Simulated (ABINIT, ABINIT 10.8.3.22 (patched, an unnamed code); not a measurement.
# RbCl (Pm-3m): bands and cutoff in G0W0 with ABINIT

Aim: raise bands and screening cutoff together for RbCl (Pm-3m) and follow gap and time.

Method: LDA and many-body steps on it, plane waves, in ABINIT 10.8.3.22 (patched build).

### 1. Starting point

The structure is cubic, space group Pm-3m (No. 221). Conventional cell: a = 3.936 Å, b = 3.936 Å, c = 3.936 Å, α = 90.00°, β = 90.00°, γ = 90.00°. Rb has 8 Cl at 3.41 Å nearest. Cl has 8 Rb at 3.41 Å nearest. Farther neighbours and most contacts between anions are not listed.

The cell and positions are those that the Materials Project relaxed with its own functionals (PBE, PBE+U or r2SCAN), kept fixed. This is not the form that RbCl usually takes at ambient conditions.

### 2. Empty states on the mesh, 2×2×2 mesh, 117 bands

This step: ABINIT 10.8.3.22 (patched build); DFT, LDA, plane waves, norm-conserving pseudopotentials.

The sums over transitions need many empty states on a uniform mesh; this step solves for them.

run.abi

```
acell 3*1.0 Angstrom
rprim 
  3.935970510000 0.000000000000 0.000000000000
  0.000000000000 3.935970510000 0.000000000000
  0.000000000000 0.000000000000 3.935970510000
ntypat 2
znucl 37 17
natom 2
typat 1 2
xred 
  0.000000000000 0.000000000000 0.000000000000
  0.500000000000 0.500000000000 0.500000000000
pp_dirpath "pseudos"
pseudos "Rb.upf, Cl.upf"
ecut 24
ngkpt 2 2 2
nshiftk 1
shiftk 0 0 0
kptopt 1
chksymbreak 0
iscf -2
irdden 1
istwfk *1
nband 117
nbdbuf 10
tolwfr 1e-09
nstep 60
prtvol 0
indata_prefix "in"
outdata_prefix "out"
tmpdata_prefix "tmp"
```

On the command line:

```bash
> abinit run.abi > log
```

Numbers of over 12 decimals in the logs are rounded to 6 here.

The log of the run:

```text
.Version 10.8.3.22 of ABINIT. v10.8.2 released Aug 2026.

 Symmetries : space group Pm -3 m (#221); Bravais cP (primitive cubic)
[... echo of the input left out ...]
== DATASET  1 ==================================================================
-   mpi_nproc: 1, omp_nthreads: -1 (-1 if OMP is not activated)

--- !DatasetInfo
iteration_state: {dtset: 1, }
dimensions: {natom: 2, nkpt: 4, mband: 117, nsppol: 1, nspinor: 1, nspden: 1, mpw: 2360, }
cutoff_energies: {ecut:  24.0, pawecutdg:  -1.0, }
[...]
2.58482    2.58813    2.58813    2.58813    2.60699    2.73625    2.76752    2.76752
   2.81439    2.81439    2.81439    2.86592    2.91729    2.91729    2.91729    2.97839
   2.97848    2.97964    2.99524    2.99768    2.99924
 prteigrs : prtvol=0 or 1, do not print more k-points.

== END DATASET(S) ==============================================================
================================================================================

 -outvars: echo values of variables after computation  --------
            nband         117
             nkpt           4
          spgroup         221
 [... the other variables as echoed above ...]

 Calculation completed.
```

Run time: 49 s. Hardware: 1 MPI rank of Arm Neoverse N1, shared host; peak memory 0.07 GiB.

This step gave:

| Item | Value |
| --- | --- |
| gap | 4.523 eV |
| k of the valence top | 0.5, 0.5, 0 |
| k of the conduction bottom | 0, 0, 0 |
| least direct gap | 4.620 eV |
| k points computed | 4 |
| lowest point of the top converged band, above the valence top | 73.7614 eV |

On this mesh the gap is 4.523 eV.

The density comes from a self-consistent run that is not shown.

### 3. Screening, 2×2×2 mesh, 20 bands, screening to 62.6 eV

The RPA dielectric matrix is built and inverted for each q.

This step: RPA screening on LDA, plane waves, norm-conserving pseudopotentials.

Changes to run.abi since step 2:

```diff
@@ -20,10 +20,11 @@
 chksymbreak 0
-iscf -2
-irdden 1
 istwfk *1
-nband 117
-nbdbuf 10
-tolwfr 1e-09
-nstep 60
-prtvol 0
+occopt 1
+irdwfk 1
+optdriver 3
+nband 20
+ecuteps 2.3
+inclvkb 2
+awtr 1
+symchi 1
 indata_prefix "in"
```

On the command line:

```bash
> abinit run.abi > log
```

The log of the run:

```text
.Version 10.8.3.22 of ABINIT. v10.8.2 released Aug 2026.

 Symmetries : space group Pm -3 m (#221); Bravais cP (primitive cubic)
[... echo of the input left out ...]
== DATASET  1 ==================================================================
-   mpi_nproc: 1, omp_nthreads: -1 (-1 if OMP is not activated)

--- !DatasetInfo
iteration_state: {dtset: 1, }
dimensions: {natom: 2, nkpt: 4, mband: 20, nsppol: 1, nspinor: 1, nspden: 1, mpw: 2360, }
cutoff_energies: {ecut:  24.0, pawecutdg:  -1.0, }
electrons: {nelect:   1.60000000E+01, charge:   0.00000000E+00, occopt:   1.00000000E+00, tsmear:   1.00000000E-02, }

 SCREENING: Calculation of the susceptibility and dielectric matrices

 Based on a program developped by R.W. Godby, V. Olevano, G. Onida, and L. Reining.
 Incorporated in ABINIT by V. Olevano, G.-M. Rignanese, and M. Torrent.
.Using double precision arithmetic ; gwpc =  8

[... cell and pseudopotentials left out ...]
--------------------------------------------------------------------------------

 ==== K-mesh for the wavefunctions ====
 Number of points in the irreducible wedge :     4
[... list of points left out ...]
 Together with 48 symmetry operations and time-reversal symmetry
 yields     8 points in the full Brillouin Zone.

 ==== Q-mesh for the screening function ====
 Number of points in the irreducible wedge :     4
[... list of points left out ...]
 Together with 48 symmetry operations and time-reversal symmetry
 yields     8 points in the full Brillouin Zone.

 setmesh: FFT mesh size selected  =    24x   24x   24
          total number of points  =        13824

 vcoul_init : cutoff-mode = AUXILIARY_FUNCTION
 q-points for optical limit:   1
     1)      0.000010    0.000020    0.000030

- screening: taking advantage of time-reversal symmetry
- Maximum band index for partially occupied states nbvw = 8
- Remaining bands to be divided among processors   nbcw = 12
- Number of bands treated by each node ~12

 Number of electrons calculated from density =   16.0000; Expected =   16.0000
 average of density, n =  0.038884
 r_s =    1.8311
 omega_plasma =   19.0213 [eV]

 calculating chi0 at frequencies [eV] :
  1    0.000000E+00    0.000000E+00
  2    0.000000E+00    1.902127E+01

--------------------------------------------------------------------------------
  q-point number  1        q = ( 0.000000, 0.000000, 0.000000) [r.l.u.]
--------------------------------------------------------------------------------
[... chi0 elements left out ...]
 For q-point:  0.000010 0.000020 0.000030
  dielectric constant =   3.0785
  dielectric constant without local fields =   3.5112

  Average fulfillment of the sum rule on Im[epsilon] for q-point    1 :     28.27  [%]
[... wings left out ...]
  q-point number  2        q = ( 0.500000, 0.000000, 0.000000) [r.l.u.]
--------------------------------------------------------------------------------
[... chi0 elements left out ...]
  Average fulfillment of the sum rule on Im[epsilon] for q-point    2 :     48.90  [%]

 [... 2 further q-points ...]
```

Elapsed: 4 s, on 1 MPI rank; peak memory 0.09 GiB.

This step gave:

```yaml
eps_infinity_with_local_fields_on_this_mesh_along_the_program_s_q_direction: 3.079
the_same_without_local_fields: 3.511
plasma_frequency: 19.02 eV
plane_waves_in_the_screening_matrix: 81
```

Local fields lower ε∞ by 12 %. On a Γ-centred mesh this coarse the value itself is usually too large, while a short band sum pulls it down.

### 4. 20 bands, 62.6 eV

The self-energy is evaluated for the states that the input lists, and the levels follow from it, in one-shot runs by the linearised quasiparticle equation.

This step: G0W0 on LDA, plane waves, norm-conserving pseudopotentials.

Changes to run.abi since step 3:

```diff
@@ -23,8 +23,17 @@
 irdwfk 1
-optdriver 3
+optdriver 4
 nband 20
+gwcalctyp 0
+ecutsigx 24
+symsigma 1
+nkptgw 2
+kptgw 
+  0.5000000000 0.5000000000 0.0000000000
+  0.0000000000 0.0000000000 0.0000000000
+bdgw 
+  6 10
+  6 11
 ecuteps 2.3
-inclvkb 2
-awtr 1
-symchi 1
+irdscr 1
+ppmodel 1
 indata_prefix "in"
```

On the command line:

```bash
> abinit run.abi > log
```

The log of the run:

```text
.Version 10.8.3.22 of ABINIT. v10.8.2 released Aug 2026.

 Symmetries : space group Pm -3 m (#221); Bravais cP (primitive cubic)
[... echo of the input left out ...]
== DATASET  1 ==================================================================
-   mpi_nproc: 1, omp_nthreads: -1 (-1 if OMP is not activated)

--- !DatasetInfo
iteration_state: {dtset: 1, }
dimensions: {natom: 2, nkpt: 4, mband: 20, nsppol: 1, nspinor: 1, nspden: 1, mpw: 2360, }
cutoff_energies: {ecut:  24.0, pawecutdg:  -1.0, }
electrons: {nelect:   1.60000000E+01, charge:   0.00000000E+00, occopt:   1.00000000E+00, tsmear:   1.00000000E-02, }

 SIGMA: Calculation of the GW corrections

 Based on a program developped by R.W. Godby, V. Olevano, G. Onida, and L. Reining.
 Incorporated in ABINIT by V. Olevano, G.-M. Rignanese, and M. Torrent.
.Using double precision arithmetic ; gwpc =  8

[... cell and pseudopotentials left out ...]
--------------------------------------------------------------------------------

 ==== K-mesh for the wavefunctions ====
 Number of points in the irreducible wedge :     4
[... list of points left out ...]
 Together with 48 symmetry operations and time-reversal symmetry
 yields     8 points in the full Brillouin Zone.

 ==== Q-mesh for screening function ====
 Number of points in the irreducible wedge :     4
[... list of points left out ...]
 Together with 48 symmetry operations and time-reversal symmetry
 yields     8 points in the full Brillouin Zone.

 vcoul_init : cutoff-mode = AUXILIARY_FUNCTION
 q-points for optical limit:   1
     1)      0.000010    0.000020    0.000030
 setmesh: FFT mesh size selected  =    36x   36x   36
          total number of points  =        46656

 Number of electrons calculated from density =   16.0000; Expected =   16.0000
 average of density, n =  0.038884
 r_s =    1.8311
 omega_plasma =   19.0213 [eV]

 === KS Band Gaps ===
  >>>> For spin  1
   Minimum direct gap =   4.6201 [eV], located at k-point      :   0.0000  0.0000  0.0000
   Fundamental gap    =   4.5235 [eV], Top of valence bands at :   0.5000  0.5000  0.0000
                                       Bottom of conduction at :   0.0000  0.0000  0.0000
 SIGMA fundamental parameters:
 PLASMON POLE MODEL  1
 number of plane-waves for SigmaX                 2325
 number of plane-waves for SigmaC and W             81
 number of plane-waves for wavefunctions          2325
 number of bands                                    20
 number of independent spin polarizations            1
 number of spinorial components                      1
 number of k-points in IBZ                           4
 number of q-points in IBZ                           4
 number of symmetry operations                      48
 number of k-points in BZ                            8
 number of q-points in BZ                            8
 number of frequencies for dSigma/dE                 9
 frequency step for dSigma/dE [eV]                0.25
 number of omega for Sigma on real axis              0
 max omega for Sigma on real axis  [eV]           0.00
 zcut for avoiding poles [eV]                     0.10

 EPSILON^-1 parameters (SCR file):
 dimension of the eps^-1 matrix on file             81
 dimension of the eps^-1 matrix used                81
 number of plane-waves for wavefunctions          2325
 number of bands                                    20
 number of q-points in IBZ                           4
 number of frequencies                               2
 number of real frequencies                          1
 number of imag frequencies                          1

 matrix elements of self-energy operator (all in [eV])

 Perturbative Calculation

--- !SelfEnergy_ee
iteration_state: {dtset: 1, }
kpoint     : [   0.500,    0.500,    0.000, ]
spin       : 1
KS_gap     :    5.838
QP_gap     :    8.879
Delta_QP_KS:    3.041
data: !SigmaeeData |
     Band     E0 <VxcDFT>   SigX SigC(E0)      Z dSigC/dE  Sig(E)    E-E0       E
        6  -1.325 -13.412 -17.767   3.179   0.814  -0.229 -14.369  -0.957  -2.282
        7  -1.325 -13.412 -17.767   3.179   0.814  -0.229 -14.369  -0.957  -2.282
        8  -0.461 -14.135 -18.527   3.297   0.816  -0.226 -15.029  -0.894  -1.355
        9   5.377  -8.187  -3.322  -2.390   0.868  -0.152  -6.039   2.148   7.524
       10   6.177  -8.822  -3.834  -2.320   0.871  -0.149  -6.499   2.323   8.501

--- !SelfEnergy_ee
iteration_state: {dtset: 1, }
kpoint     : [   0.000,    0.000,    0.000, ]
spin       : 1
KS_gap     :    4.620
QP_gap     :    7.433
Delta_QP_KS:    2.813
data: !SigmaeeData |
     Band     E0 <VxcDFT>   SigX SigC(E0)      Z dSigC/dE  Sig(E)    E-E0       E
        6  -0.557 -14.071 -18.435   3.280   0.817  -0.224 -14.956  -0.885  -1.442
        7  -0.557 -14.071 -18.435   3.280   0.817  -0.224 -14.956  -0.885  -1.442
        8  -0.557 -14.071 -18.435   3.280   0.817  -0.224 -14.956  -0.885  -1.442
        9   4.063  -8.425  -3.597  -2.602   0.866  -0.155  -6.497   1.928   5.991
       10   5.467  -8.181  -3.334  -2.347   0.868  -0.152  -6.011   2.170   7.637
       11   5.467  -8.181  -3.334  -2.347   0.868  -0.152  -6.011   2.170   7.637

== END DATASET(S) ==============================================================
================================================================================

 -outvars: echo values of variables after computation  --------
           etotal      0.0000000000E+00
            nband          20
             nkpt           4
          spgroup         221
 [... the other variables as echoed above ...]

 Calculation completed.
```

The job ended after 4.3 s (1 MPI rank; peak memory 0.11 GiB).

This step gave:

```yaml
g0w0_gap_on_the_points_computed: 7.346 eV
starting_gap_on_the_mesh: 4.523 eV
k_of_the_valence_top: 0.5, 0.5, 0
k_of_the_conduction_bottom: 0, 0, 0
z_at_the_valence_top: 0.816
z_at_the_conduction_bottom: 0.866
least_direct_g0w0_gap_on_the_computed_points: 7.433 eV
```

The gap on the mesh goes from 4.52 eV to 7.35 eV, a correction of +2.82 eV.

### 5. Screening, 2×2×2 mesh, 48 bands, screening to 114.3 eV

This step: RPA screening on LDA, plane waves, norm-conserving pseudopotentials.

Changes to run.abi since step 4:

```diff
@@ -23,17 +23,8 @@
 irdwfk 1
-optdriver 4
-nband 20
-gwcalctyp 0
-ecutsigx 24
-symsigma 1
-nkptgw 2
-kptgw 
-  0.5000000000 0.5000000000 0.0000000000
-  0.0000000000 0.0000000000 0.0000000000
-bdgw 
-  6 10
-  6 11
-ecuteps 2.3
-irdscr 1
-ppmodel 1
+optdriver 3
+nband 48
+ecuteps 4.2
+inclvkb 2
+awtr 1
+symchi 1
 indata_prefix "in"
```

On the command line:

```bash
> abinit run.abi > log
```

The log of the run:

```text
.Version 10.8.3.22 of ABINIT. v10.8.2 released Aug 2026.

 Symmetries : space group Pm -3 m (#221); Bravais cP (primitive cubic)
[... echo of the input left out ...]
== DATASET  1 ==================================================================
-   mpi_nproc: 1, omp_nthreads: -1 (-1 if OMP is not activated)

--- !DatasetInfo
iteration_state: {dtset: 1, }
dimensions: {natom: 2, nkpt: 4, mband: 48, nsppol: 1, nspinor: 1, nspden: 1, mpw: 2360, }
cutoff_energies: {ecut:  24.0, pawecutdg:  -1.0, }
electrons: {nelect:   1.60000000E+01, charge:   0.00000000E+00, occopt:   1.00000000E+00, tsmear:   1.00000000E-02, }

 SCREENING: Calculation of the susceptibility and dielectric matrices

 Based on a program developped by R.W. Godby, V. Olevano, G. Onida, and L. Reining.
 Incorporated in ABINIT by V. Olevano, G.-M. Rignanese, and M. Torrent.
.Using double precision arithmetic ; gwpc =  8

[... cell and pseudopotentials left out ...]
--------------------------------------------------------------------------------

 ==== K-mesh for the wavefunctions ====
 Number of points in the irreducible wedge :     4
[... list of points left out ...]
 Together with 48 symmetry operations and time-reversal symmetry
 yields     8 points in the full Brillouin Zone.

 ==== Q-mesh for the screening function ====
 Number of points in the irreducible wedge :     4
[... list of points left out ...]
 Together with 48 symmetry operations and time-reversal symmetry
 yields     8 points in the full Brillouin Zone.

 setmesh: FFT mesh size selected  =    24x   24x   24
          total number of points  =        13824

 vcoul_init : cutoff-mode = AUXILIARY_FUNCTION
 q-points for optical limit:   1
     1)      0.000010    0.000020    0.000030

- screening: taking advantage of time-reversal symmetry
- Maximum band index for partially occupied states nbvw = 8
- Remaining bands to be divided among processors   nbcw = 40
- Number of bands treated by each node ~40

 Number of electrons calculated from density =   16.0000; Expected =   16.0000
 average of density, n =  0.038884
 r_s =    1.8311
 omega_plasma =   19.0213 [eV]

 calculating chi0 at frequencies [eV] :
  1    0.000000E+00    0.000000E+00
  2    0.000000E+00    1.902127E+01

--------------------------------------------------------------------------------
  q-point number  1        q = ( 0.000000, 0.000000, 0.000000) [r.l.u.]
--------------------------------------------------------------------------------
[... chi0 elements left out ...]
 For q-point:  0.000010 0.000020 0.000030
  dielectric constant =   3.0911
  dielectric constant without local fields =   3.5811

  Average fulfillment of the sum rule on Im[epsilon] for q-point    1 :     59.97  [%]
[... wings left out ...]
  q-point number  2        q = ( 0.500000, 0.000000, 0.000000) [r.l.u.]
--------------------------------------------------------------------------------
[... chi0 elements left out ...]
  Average fulfillment of the sum rule on Im[epsilon] for q-point    2 :     71.74  [%]

 [... 2 further q-points ...]
```

It took 6.9 s on 1 MPI rank; peak memory 0.11 GiB.

Numbers from this step:

```
ε∞ with local fields, on this mesh, along the program's q direction : 3.091
the same without local fields                                       : 3.581
plasma frequency                                                    : 19.02 eV
plane waves in the screening matrix                                 : 171
```

[end of part 1 of 2]

[Paths, hosts, dates, memory and timing lines, banners, echoed tables and standing remarks are left out of the program output.]

[Logs are printed without paths, hosts, clocks, repeated set-up lines and the standing remarks that a program may print on its own settings, such as how far it seeks lower states.]

[Runs of the session that timed out or met a known fault of the program may be left out.]

[Hosts, paths, dates, database ids (printed as entryN), source tags and the programs' standing remarks are cut or masked in the printed files.]

[G0W0 gaps are taken among the corrected bands and points alone; a level outside them can change the order at an edge.]

[Where the unnamed code stands beside ABINIT at settings called matched, ABINIT's density can come from a denser mesh and the files from another edition; pairs whose starting gaps differed by over 0.03 eV were left out, so agreement reads better than it is.]
